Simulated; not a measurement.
**C_N in AlN (P6_3mc), charge +1**

How does the lattice of AlN (P6_3mc) respond to C_N at charge +1, and which states lie at the filling edge? The model is a cell of 72 host atoms with 1 N taken out and 1 C put in.

Method: plane-wave PAW DFT, r2SCAN; relaxation and single points of a defect supercell at fixed charge in a uniform background.

### Step 1. The structure

The cell holds 72 atoms: 36 Al, 35 N and 1 C. Cell: a = 9.320 Å, b = 9.320 Å, c = 9.957 Å, α = 90.0°, β = 90.0°, γ = 120.0°. It derives from AlN (space group P6_3mc). Nearest the centre at fractional (0.556, 0.444, 0.440): C35 at 0.00 Å, Al26 at 1.89 Å, Al58 at 1.89 Å, Al34 at 1.89 Å, Al33 at 1.90 Å, N32 at 3.07 Å, N28 at 3.07 Å, N64 at 3.07 Å. The cell carries charge +1.

Structure file:

```xyz
72
Lattice="9.3201 0.0000 0.0000 -4.6600 8.0714 0.0000 0.0000 0.0000 9.9571" Properties=species:S:1:pos:R:3 pbc="T T T"
Al    1.5533    0.8968    2.4853
Al    0.0000    1.7937    4.9746
N     1.5533    0.8968    4.3851
N     0.0000    1.7937    1.8958
Al    1.5533    0.8968    7.4639
Al    0.0000    1.7937    9.9532
N     1.5533    0.8968    9.3637
N     0.0000    1.7937    6.8744
Al    0.0000    3.5873    2.4853
Al   -1.5533    4.4841    4.9746
N     0.0000    3.5873    4.3851
N    -1.5533    4.4841    1.8958
Al    0.0000    3.5873    7.4639
Al   -1.5533    4.4841    9.9532
N     0.0000    3.5873    9.3637
N    -1.5533    4.4841    6.8744
Al   -1.5533    6.2778    2.4853
Al   -3.1067    7.1746    4.9746
N    -1.5533    6.2778    4.3851
N    -3.1067    7.1746    1.8958
Al   -1.5533    6.2778    7.4639
Al   -3.1067    7.1746    9.9532
N    -1.5533    6.2778    9.3637
N    -3.1067    7.1746    6.8744
Al    4.6600    0.8968    2.4853
Al    3.1067    1.7937    4.9746
N     4.6600    0.8968    4.3851
N     3.1067    1.7937    1.8958
Al    4.6600    0.8968    7.4639
Al    3.1067    1.7937    9.9532
N     4.6600    0.8968    9.3637
N     3.1067    1.7937    6.8744
Al    3.1067    3.5873    2.4853
Al    1.5533    4.4841    4.9746
C     3.1067    3.5873    4.3851
N     1.5533    4.4841    1.8958
Al    3.1067    3.5873    7.4639
Al    1.5533    4.4841    9.9532
N     3.1067    3.5873    9.3637
N     1.5533    4.4841    6.8744
Al    1.5533    6.2778    2.4853
Al    0.0000    7.1746    4.9746
N     1.5533    6.2778    4.3851
N     0.0000    7.1746    1.8958
Al    1.5533    6.2778    7.4639
Al    0.0000    7.1746    9.9532
N     1.5533    6.2778    9.3637
N     0.0000    7.1746    6.8744
Al    7.7667    0.8968    2.4853
Al    6.2134    1.7937    4.9746
N     7.7667    0.8968    4.3851
N     6.2134    1.7937    1.8958
Al    7.7667    0.8968    7.4639
Al    6.2134    1.7937    9.9532
N     7.7667    0.8968    9.3637
N     6.2134    1.7937    6.8744
Al    6.2134    3.5873    2.4853
Al    4.6600    4.4841    4.9746
N     6.2134    3.5873    4.3851
N     4.6600    4.4841    1.8958
Al    6.2134    3.5873    7.4639
Al    4.6600    4.4841    9.9532
N     6.2134    3.5873    9.3637
N     4.6600    4.4841    6.8744
Al    4.6600    6.2778    2.4853
Al    3.1067    7.1746    4.9746
N     4.6600    6.2778    4.3851
N     3.1067    7.1746    1.8958
Al    4.6600    6.2778    7.4639
Al    3.1067    7.1746    9.9532
N     4.6600    6.2778    9.3637
N     3.1067    7.1746    6.8744
```

The host's dielectric constants go in as inputs: (4.48, 4.48, 4.71) for the electrons alone, (8.13, 8.13, 9.66) with the ions, from a response run on this crystal (DFPT, PBEsol) at that run's own cell.

The cell's shortest repeat is 9.3 Å.

The total moment is held at 2 μB.

### Step 2. Relaxing the atoms, r2SCAN

Random displacements of about 0.05 Å break the site symmetry at the start, so that the relaxation can reach a distorted minimum if there is one. Forces are taken at one point at (¼, ¼, ¼). The cell holds 1 electron fewer than the neutral one, with a uniform background that keeps it neutral on the whole. The moment is locked at 2 μB to get this spin state; other moments, where tried, are runs of their own.

Contents of qp1_M2.relax/input.yaml:

```yaml
crystal:
  lattice:
    - [9.32008818, 9.0e-08, 0.0]
    - [-4.66004417, 8.07143309, 0.0]
    - [0.0, 0.0, 9.95712071]
  atoms:
    - { symbol: Al, position: [0.22222222, 0.11111111, 0.24960226] }
    - { symbol: Al, position: [0.11111111, 0.22222222, 0.49960226] }
    - { symbol: "N", position: [0.22222222, 0.11111111, 0.44039774] }
    - { symbol: "N", position: [0.11111111, 0.22222222, 0.19039774] }
    - { symbol: Al, position: [0.22222222, 0.11111111, 0.74960226] }
    - { symbol: Al, position: [0.11111111, 0.22222222, 0.99960226] }
    - { symbol: "N", position: [0.22222222, 0.11111111, 0.94039774] }
    - { symbol: "N", position: [0.11111111, 0.22222222, 0.69039774] }
    - { symbol: Al, position: [0.22222222, 0.44444444, 0.24960226] }
    - { symbol: Al, position: [0.11111111, 0.55555556, 0.49960226] }
    - { symbol: "N", position: [0.22222222, 0.44444444, 0.44039774] }
    - { symbol: "N", position: [0.11111111, 0.55555556, 0.19039774] }
    - { symbol: Al, position: [0.22222222, 0.44444444, 0.74960226] }
    - { symbol: Al, position: [0.11111111, 0.55555556, 0.99960226] }
    - { symbol: "N", position: [0.22222222, 0.44444444, 0.94039774] }
    - { symbol: "N", position: [0.11111111, 0.55555556, 0.69039774] }
    - { symbol: Al, position: [0.22222222, 0.77777778, 0.24960226] }
    - { symbol: Al, position: [0.11111111, 0.88888889, 0.49960226] }
    - { symbol: "N", position: [0.22222222, 0.77777778, 0.44039774] }
    - { symbol: "N", position: [0.11111111, 0.88888889, 0.19039774] }
    - { symbol: Al, position: [0.22222222, 0.77777778, 0.74960226] }
    - { symbol: Al, position: [0.11111111, 0.88888889, 0.99960226] }
    - { symbol: "N", position: [0.22222222, 0.77777778, 0.94039774] }
    - { symbol: "N", position: [0.11111111, 0.88888889, 0.69039774] }
    - { symbol: Al, position: [0.55555556, 0.11111111, 0.24960226] }
    - { symbol: Al, position: [0.44444444, 0.22222222, 0.49960226] }
    - { symbol: "N", position: [0.55555556, 0.11111111, 0.44039774] }
    - { symbol: "N", position: [0.44444444, 0.22222222, 0.19039774] }
    - { symbol: Al, position: [0.55555556, 0.11111111, 0.74960226] }
    - { symbol: Al, position: [0.44444444, 0.22222222, 0.99960226] }
    - { symbol: "N", position: [0.55555556, 0.11111111, 0.94039774] }
    - { symbol: "N", position: [0.44444444, 0.22222222, 0.69039774] }
    - { symbol: Al, position: [0.55555556, 0.44444444, 0.24960226] }
    - { symbol: Al, position: [0.44444444, 0.55555556, 0.49960226] }
    - { symbol: C, position: [0.55555556, 0.44444444, 0.44039774] }
    - { symbol: "N", position: [0.44444444, 0.55555556, 0.19039774] }
    - { symbol: Al, position: [0.55555556, 0.44444444, 0.74960226] }
    - { symbol: Al, position: [0.44444444, 0.55555556, 0.99960226] }
    - { symbol: "N", position: [0.55555556, 0.44444444, 0.94039774] }
    - { symbol: "N", position: [0.44444444, 0.55555556, 0.69039774] }
    - { symbol: Al, position: [0.55555556, 0.77777778, 0.24960226] }
    - { symbol: Al, position: [0.44444444, 0.88888889, 0.49960226] }
    - { symbol: "N", position: [0.55555556, 0.77777778, 0.44039774] }
    - { symbol: "N", position: [0.44444444, 0.88888889, 0.19039774] }
    - { symbol: Al, position: [0.55555556, 0.77777778, 0.74960226] }
    - { symbol: Al, position: [0.44444444, 0.88888889, 0.99960226] }
    - { symbol: "N", position: [0.55555556, 0.77777778, 0.94039774] }
    - { symbol: "N", position: [0.44444444, 0.88888889, 0.69039774] }
    - { symbol: Al, position: [0.88888889, 0.11111111, 0.24960226] }
    - { symbol: Al, position: [0.77777778, 0.22222222, 0.49960226] }
    - { symbol: "N", position: [0.88888889, 0.11111111, 0.44039774] }
    - { symbol: "N", position: [0.77777778, 0.22222222, 0.19039774] }
    - { symbol: Al, position: [0.88888889, 0.11111111, 0.74960226] }
    - { symbol: Al, position: [0.77777778, 0.22222222, 0.99960226] }
    - { symbol: "N", position: [0.88888889, 0.11111111, 0.94039774] }
    - { symbol: "N", position: [0.77777778, 0.22222222, 0.69039774] }
    - { symbol: Al, position: [0.88888889, 0.44444444, 0.24960226] }
    - { symbol: Al, position: [0.77777778, 0.55555556, 0.49960226] }
    - { symbol: "N", position: [0.88888889, 0.44444444, 0.44039774] }
    - { symbol: "N", position: [0.77777778, 0.55555556, 0.19039774] }
    - { symbol: Al, position: [0.88888889, 0.44444444, 0.74960226] }
    - { symbol: Al, position: [0.77777778, 0.55555556, 0.99960226] }
    - { symbol: "N", position: [0.88888889, 0.44444444, 0.94039774] }
    - { symbol: "N", position: [0.77777778, 0.55555556, 0.69039774] }
    - { symbol: Al, position: [0.88888889, 0.77777778, 0.24960226] }
    - { symbol: Al, position: [0.77777778, 0.88888889, 0.49960226] }
    - { symbol: "N", position: [0.88888889, 0.77777778, 0.44039774] }
    - { symbol: "N", position: [0.77777778, 0.88888889, 0.19039774] }
    - { symbol: Al, position: [0.88888889, 0.77777778, 0.74960226] }
    - { symbol: Al, position: [0.77777778, 0.88888889, 0.99960226] }
    - { symbol: "N", position: [0.88888889, 0.77777778, 0.94039774] }
    - { symbol: "N", position: [0.77777778, 0.88888889, 0.69039774] }
  host:
    repeats: [3, 3, 2]
    atoms:
      - { symbol: Al, position: [0.66666667, 0.33333333, 0.49920451] }
      - { symbol: Al, position: [0.33333333, 0.66666667, 0.99920451] }
      - { symbol: "N", position: [0.66666667, 0.33333333, 0.88079549] }
      - { symbol: "N", position: [0.33333333, 0.66666667, 0.38079549] }
total_charge: 1
basis:
  ecutwfc: 500
  xc_grid: 2
hamiltonian:
  xc: r2scan
kpoints:
  mp_grid: { grid: [1, 1, 1], shift: [0.25, 0.25, 0.25] }
magnetization:
  spin_polarized: true
  initial_magnetization: 2
  spin_locking: { lock_magnetization: hard }
scf:
  occupations: { method: fixed }
  max_iter: 100
output:
  forces: true
  charged_corrections:
    epsilon: [4.48, 4.48, 4.71]
    static_epsilon: [8.13, 8.13, 9.66]
    defect_position: [0.555556, 0.444444, 0.440398]
relax:
  f_tol: 0.02
  max_steps: 80
  random_displacement: { amplitude: 0.05, seed: 5749 }
checkpoint:
  write: "../qp1_M2.relax.run"
  compress: false
  write_wavefunctions: true
  write_every: 100000
```

Command:

```
dft run input.yaml --threads 4 --pin off --max-ram 7536MiB --backend cpu --events-out ev --progress --plain --runs-dir out
```

Numbers of over 12 decimals in the logs are rounded to 6 here.

Output:

```text
[... repeated set-up lines and file paths are left out, and long positions are rounded to six places ...]
Warning: This run holds its total moment fixed (magnetization.spin_locking.lock_magnetization: hard) and mixes its density by anderson or broyden (scf.mixing.algorithm, typed or taken by auto). [...]
Engine: dft, aarch64-unknown-linux-gnu
Pseudopotentials: kind: paw
Pseudopotential: Al, paw, valence charge 3, recommended cutoff 500 eV (meta_gga), Al.paw
Pseudopotential: N, paw, valence charge 5, recommended cutoff 500 eV (meta_gga), N.paw
Pseudopotential: C, paw, valence charge 4, recommended cutoff 500 eV (meta_gga), C.paw
Functional definition: r2SCAN
  parameter k0 = 0.174
  parameter k1 = 0.065
  parameter a1 = 4.9479
  exchange = r2scan_x(k0 = k0, k1 = k1, a1 = a1)
  correlation = r2scan_c
Crystal: 72 atoms, lattice volume = 749.039 Å³
Basis set: ecut = 500 eV, 18913 PW (Γ), exchange–correlation on 144×144×150 points (8 copies of the dense FFT grid, shifted against one another)
Bands: 216, of which v1, the nominal top of the filled ones, is band 143 counted from 1 (142 counted from 0)
Symmetry: 1 space group operations
k-points: 1
Non-local potential: Al, projectors of the file, l = 0: 2, l = 1: 2, l = 2: 1
Non-local potential: N, projectors of the file, l = 0: 2, l = 1: 2, l = 2: 1
Non-local potential: C, projectors of the file, l = 0: 2, l = 1: 2, l = 2: 1
PAW form: soft (Blöchl's): semilocal exchange-correlation on the pseudo side does not see the compensation charge
PAW frozen core: Al, regenerated for the run's functional (the file was generated under x = pbe(κ = 0.804, μ = 0.219515), c = pbe(β = 0.066725))
PAW frozen core: N, regenerated for the run's functional (the file was generated under x = pbe(κ = 0.804, μ = 0.219515), c = pbe(β = 0.066725))
PAW frozen core: C, regenerated for the run's functional (the file was generated under x = pbe(κ = 0.804, μ = 0.219515), c = pbe(β = 0.066725))
PAW one-centre angular grid: Al, 302 points (default); XC on 160 Gauss nodes
PAW one-centre angular grid: N, 302 points (default); XC on 160 Gauss nodes
PAW one-centre angular grid: C, 302 points (default); XC on 239 of its mesh's 2573 points in the sphere
Initial density: superposition of atomic densities (chi_scale 0.1, normalization cell, long waves kept (reshape's long-wave potential 0.22 eV rms))
Starting moments: Σ|m| = 2 μB on 72 of 72 sites
Initial wavefunctions: pseudopotential atomic-orbital guess
Functional: x = r2scan, c = r2scan; τ floored in thin density (d = 2e-4 eV/Å³)
SCF iter   1: F=—  HF=-33332.550404 eV  |F-HF|=—  |Δ(HF+E_count)|=         —  Δρ=6.96e-2 (↑6.96e-2 ↓6.72e-2)  dr2=1.82e2  dr2_τ=5.15e0  dr2_m=8.30e-2  M=2.000 μB ∫|m|=2.000 μB  β_m=1.20  ethr=3.10e-3  ⟨swp⟩=6.0  Hψ=1484  notcnv=0  defer=134
preconditioner: auto → Resta (q_TF=auto, 2.324 Å⁻¹)  ε∞=3.3  [insulator: Δε(μ)=0.037 eV  Ē_g=15.098 eV  n_scr=144 (ndim 8)  ℏωp=22.9 eV  f_vac=0.000  ε∞_Penn≈3.3]
spin=Collinear: Resta preconditioning applied to the charge; magnetization (m = ρ↑ − ρ↓) channel mixes plain (no charge-response kernel on spin).
SCF iter   2: F=—  HF=-33297.023386 eV  |F-HF|=—  |Δ(HF+E_count)|=    3.55e1  Δρ=3.70e-2 (↑3.56e-2 ↓3.70e-2)  dr2=4.73e1  dr2_τ=5.30e-1  dr2_m=3.94e-1  M=2.000 μB ∫|m|=2.383 μB  β_m=1.20  ethr=3.10e-3  ⟨swp⟩=3.0  Hψ=753  notcnv=0  defer=138  κ⁻¹=1.0e0(r=1)
SCF iter   3: F=—  HF=-33292.264161 eV  |F-HF|=—  |Δ(HF+E_count)|=    4.76e0  Δρ=1.89e-2 (↑1.89e-2 ↓1.85e-2)  dr2=8.13e0  dr2_τ=9.60e-2  dr2_m=7.73e-2  M=2.000 μB ∫|m|=2.331 μB  β_m=1.20  ethr=3.10e-3  ⟨swp⟩=2.5  Hψ=665  notcnv=0  defer=138  κ⁻¹=1.1e-1(r=2)
SCF iter   4: F=—  HF=-33293.077784 eV  |F-HF|=—  |Δ(HF+E_count)|=   8.14e-1  Δρ=1.27e-2 (↑1.25e-2 ↓1.27e-2)  dr2=2.40e0  dr2_τ=4.14e-2  dr2_m=2.18e-2  M=2.000 μB ∫|m|=2.224 μB  β_m=1.20  ethr=2.84e-3  ⟨swp⟩=3.0  Hψ=629  notcnv=0  defer=142  κ⁻¹=1.9e-2(r=3)
SCF iter   5: F=—  HF=-33293.315167 eV  |F-HF|=—  |Δ(HF+E_count)|=   2.37e-1  Δρ=7.45e-3 (↑7.22e-3 ↓7.45e-3)  dr2=9.17e-1  dr2_τ=1.32e-2  dr2_m=2.62e-3  M=2.000 μB ∫|m|=2.233 μB  β_m=1.20  ethr=8.40e-4  ⟨swp⟩=2.0  Hψ=517  notcnv=0  defer=142  κ⁻¹=3.1e-3(r=4)
SCF iter   6: F=—  HF=-33293.372694 eV  |F-HF|=—  |Δ(HF+E_count)|=   5.75e-2  Δρ=2.76e-3 (↑1.67e-3 ↓2.76e-3)  dr2=1.34e-1  dr2_τ=3.07e-3  dr2_m=1.37e-2  M=2.000 μB ∫|m|=2.256 μB  β_m=1.20  ethr=3.21e-4  ⟨swp⟩=2.0  Hψ=517  notcnv=0  defer=142  κ⁻¹=9.9e-4(r=5)
SCF iter   7: F=—  HF=-33293.386666 eV  |F-HF|=—  |Δ(HF+E_count)|=   1.40e-2  Δρ=1.48e-3 (↑8.34e-4 ↓1.48e-3)  dr2=5.21e-2  dr2_τ=7.16e-4  dr2_m=2.14e-3  M=2.000 μB ∫|m|=2.233 μB  β_m=1.20  ethr=4.70e-5  ⟨swp⟩=2.0  Hψ=590  notcnv=0  defer=142  κ⁻¹=1.4e-4(r=6)
SCF iter   8: F=—  HF=-33293.384185 eV  |F-HF|=—  |Δ(HF+E_count)|=   2.48e-3  Δρ=5.52e-4 (↑5.16e-4 ↓5.52e-4)  dr2=4.92e-3  dr2_τ=8.86e-5  dr2_m=8.55e-5  M=2.000 μB ∫|m|=2.220 μB  β_m=1.20  ethr=1.82e-5  ⟨swp⟩=2.5  Hψ=597  notcnv=0  defer=142  κ⁻¹=2.2e-5(r=7)
SCF iter   9: F=—  HF=-33293.384122 eV  |F-HF|=—  |Δ(HF+E_count)|=   6.34e-5  Δρ=3.16e-4 (↑2.98e-4 ↓3.16e-4)  dr2=1.54e-3  dr2_τ=2.53e-5  dr2_m=2.25e-5  M=2.000 μB ∫|m|=2.220 μB  β_m=1.20  ethr=1.72e-6  ⟨swp⟩=2.0  Hψ=517  notcnv=0  defer=142  κ⁻¹=6.7e-6(r=8)
[...]
relax step   7: F+E_penalty+E_count = -33295.57826803 eV  Δ(F+E_penalty+E_count) = -1.892e-4 eV  max|allowed force component| = 1.226e-2 eV/Å  Δτ_max = 0.0025 Å  (8 SCF iters, accepted)
NSCF: frozen V_eff on 1 k-points
the band table was solved once a step of the walk had ended and its energy, with any forces and stress, was formed, with the checks that follow a solve (2377 applications of the Hamiltonian). They found nothing against the state; [...]
iter 1 solved again at ethr=5.22e-12 eV; its pass at ethr=3.10e-3 eV (dr2=1.49e-8 eV) is discarded
SCF iter   1: F=—  HF=-33295.578268 eV  |F-HF|=—  |Δ(HF+E_count)|=         —  Δρ=1.01e-6 (↑8.40e-7 ↓1.01e-6)  dr2=1.49e-8  dr2_τ=1.50e-10  dr2_m=4.12e-10  M=2.000 μB ∫|m|=2.215 μB  β_m=1.20  ethr=5.22e-12  ⟨swp⟩=1.0  Hψ=1204  notcnv=0
SCF iter   2: F=-33295.578268 eV  HF=-33295.578268 eV  |F-HF|=2.89e-9  |Δ(HF+E_count)|=   4.43e-9  Δρ=7.95e-7 (↑6.65e-7 ↓7.95e-7)  dr2=9.30e-9  dr2_τ=6.14e-11  dr2_m=7.92e-11  M=2.000 μB ∫|m|=2.215 μB  ethr=5.21e-12  ⟨swp⟩=3.0  Hψ=834  notcnv=0
SCF 8 converged in 2 iterations: F = -33295.578268 eV  dr2 = 9.30e-9
NSCF: frozen V_eff on 1 k-points
the band table was solved once a step of the walk had ended and its energy, with any forces and stress, was formed, with the checks that follow a solve (1572 applications of the Hamiltonian). They found nothing against the state; [...]
SCF converged after 2 iterations
Stability not checked: this state was not tested for a lower state beside it, because the mixer in use, unlike msr1, does not test its closes by its own steps (another_mixer; see scf.mixing.algorithm and scf.lower_state_search)
Magnetization: 2.0000 μB (144.0000 up, 142.0000 down)
Absolute magnetization: 2.2196 μB (∫|ρ↑−ρ↓|, with the PAW one-centre terms)
Spin contamination: 0.0104 ħ² per cell (⟨S²⟩ above its minimum at these occupations)
Per-site moments (μB) at R_I (Å): [(-0.000157334, 0.775597), (-9.161121821552333e-5, 0.776674), (-0.00225363, 0.762018), [... 69 left out ...]
Free energy (F): -33295.578268 eV
Harris-Foulkes:  -33295.578268 eV  (|F-HF|=2.89e-9)
Internal energy: -33295.578268 eV  (E = F + TS)
E sigma→0 (E₀):  -33295.578268 eV
Fermi energy:    6.804326 (↑ 6.686152, ↓ 6.804326) eV
--- Per-component energies (eV) ---
  E_band       = 409.071078
  E_kinetic    = 5722.786587
  E_local      = -7974.675962  (includes V_loc(G=0)·N_el)
  E_nonlocal   = 1937.218882
  E_hartree    = 2792.852663
  E_xc         = -3537.537049
  E_vxc        = -4257.666287  (∫ρ·V_xc dr)
  E_paw        = -21659.418976  (= ΣΔE_a)
  E_vpaw       = -832.432360  (= ΣTr[D̂ρ^β])
  E_aug_tail   = 0.000663  (compensation charges beyond the density's cutoff)
  E_vtau       = 228.134286  (kinetic-family band-sum trace: ∫τ·v_τ [+ j·A + Jᵃ·Aᵃ] dr)
  E_ewald      = -10573.581654
  E_core_change = -3.223424  (= ΣΔE_core)
  E_smearing   = -0.000000  (= −TS)
  E_closure    = 0.000000  (closes the sum)
  E_deformation_potential = 17.259167  (in the stress; not in F)
  Σ components = -33295.578268   (vs F -33295.578268, Δ=0.00e0)
--- Forces (eV/Å), atoms counted from 1 ---
  atom   1  Al     0.00041373     0.00156187     0.00031425
  atom   2  Al     0.00349589    -0.00081633    -0.00228465
  [... 23 atoms left out ...]
  atom  26  Al     0.00386104     0.00763183    -0.00865008
  [... 1 atom left out ...]
  atom  28  N      0.00197665     0.00077595     0.00224860
  [... 3 atoms left out ...]
  atom  32  N     -0.00005937    -0.00087504     0.00504961
  atom  33  Al     0.00234609    -0.00072859    -0.01010314
  atom  34  Al     0.01033040     0.01207531     0.00140776
  atom  35  C     -0.00212152    -0.01225855     0.00126194
  [... 4 atoms left out ...]
  atom  40  N      0.00044601    -0.00174764    -0.00019272
  [... 17 atoms left out ...]
  atom  58  Al    -0.00577041     0.01015283    -0.00298851
  [... 1 atom left out ...]
  atom  60  N     -0.00111943    -0.00169897     0.00562137
  [... 3 atoms left out ...]
  atom  64  N     -0.00087061    -0.00068026    -0.00033729
  [... 8 atoms left out ...]
  max |Σ_I F_I| component: 5.23e-2 eV/Å
--- Charged-cell corrections in eV (Makov–Payne, q = +1.000 e, ε = [8.130, 8.130, 9.660]) ---
  F (periodic)     = -33295.578268  (uncorrected; the corrections below are reported, never added to it)
  E_corr1          = +0.263119  (monopole, q²α_M/2ε̄L, of the cell on which ε is isotropic)
  F Makov-Payne    = -33295.315149  (F + E_corr1; no measured alignment; for a localised charge, not one spread in a band: unchecked)
  no potential alignment in this run, which stands beside a crystal: run the host's input off dft write-host-input, and read the two finished runs by dft place-levels (neither reads a slab, a wire or a sheet, whose cell leaves a vacuum)
--- Band table (eV) ---
  k-point 0 ↑: bands = ["-8.7541", "-8.4401", "-8.4348", "-8.3077", [... 208 left out ...] "17.7650", "17.7790", "17.8488", "17.8797"]
  k-point 0 ↓: bands = ["-8.7218", "-8.4120", "-8.4007", "-8.2678", [... 208 left out ...] "17.7939", "17.8531", "17.8911", "17.9568"]
--- Relaxed structure (7 steps of the walk, 7 accepted, 0 SCFs on fresh bases) ---
  F+E_penalty+E_count = -33295.57826803 eV   max|allowed force component| = 1.226e-2 eV/Å
  atoms:
    - { symbol: Al, position: [0.220137, 0.109308, 0.248732] }
    - { symbol: Al, position: [0.108925, 0.220536, 0.499657] }
    [... 23 atoms left out ...]
    - { symbol: Al, position: [0.431776, 0.206533, 0.501560] }
    [... 1 atom left out ...]
    - { symbol: N, position: [0.443117, 0.219355, 0.188705] }
    [... 3 atoms left out ...]
    - { symbol: N, position: [0.443328, 0.220252, 0.690922] }
    - { symbol: Al, position: [0.556050, 0.442750, 0.233010] }
    - { symbol: Al, position: [0.436589, 0.562485, 0.503531] }
    - { symbol: C, position: [0.559604, 0.441172, 0.444405] }
    [... 4 atoms left out ...]
    - { symbol: N, position: [0.444795, 0.554787, 0.690804] }
    [... 17 atoms left out ...]
    - { symbol: Al, position: [0.793239, 0.567760, 0.502043] }
    [... 1 atom left out ...]
    - { symbol: N, position: [0.779777, 0.556139, 0.188995] }
    [... 3 atoms left out ...]
    - { symbol: N, position: [0.779848, 0.556539, 0.691449] }
    [... 8 atoms left out ...]
```

The job ended after 3.8 min (4 threads of Arm Neoverse V1, shared host; peak memory 2.7 GiB).

(Continued in part 2 of 3.)

[Logs are printed without paths, hosts, clocks, repeated set-up lines and the standing remarks that a program may print on its own settings, such as how far it seeks lower states.]

[Hosts, paths, dates, database ids (printed as entryN), source tags and the programs' standing remarks are cut or masked in the printed files.]

[A defect's name tells the site on which it was built; relaxed atoms can leave that site.]

[For some hosts the program warned that the k-mesh of the response run may be too coarse for force constants and the static dielectric constant; such warnings are not shown here.]
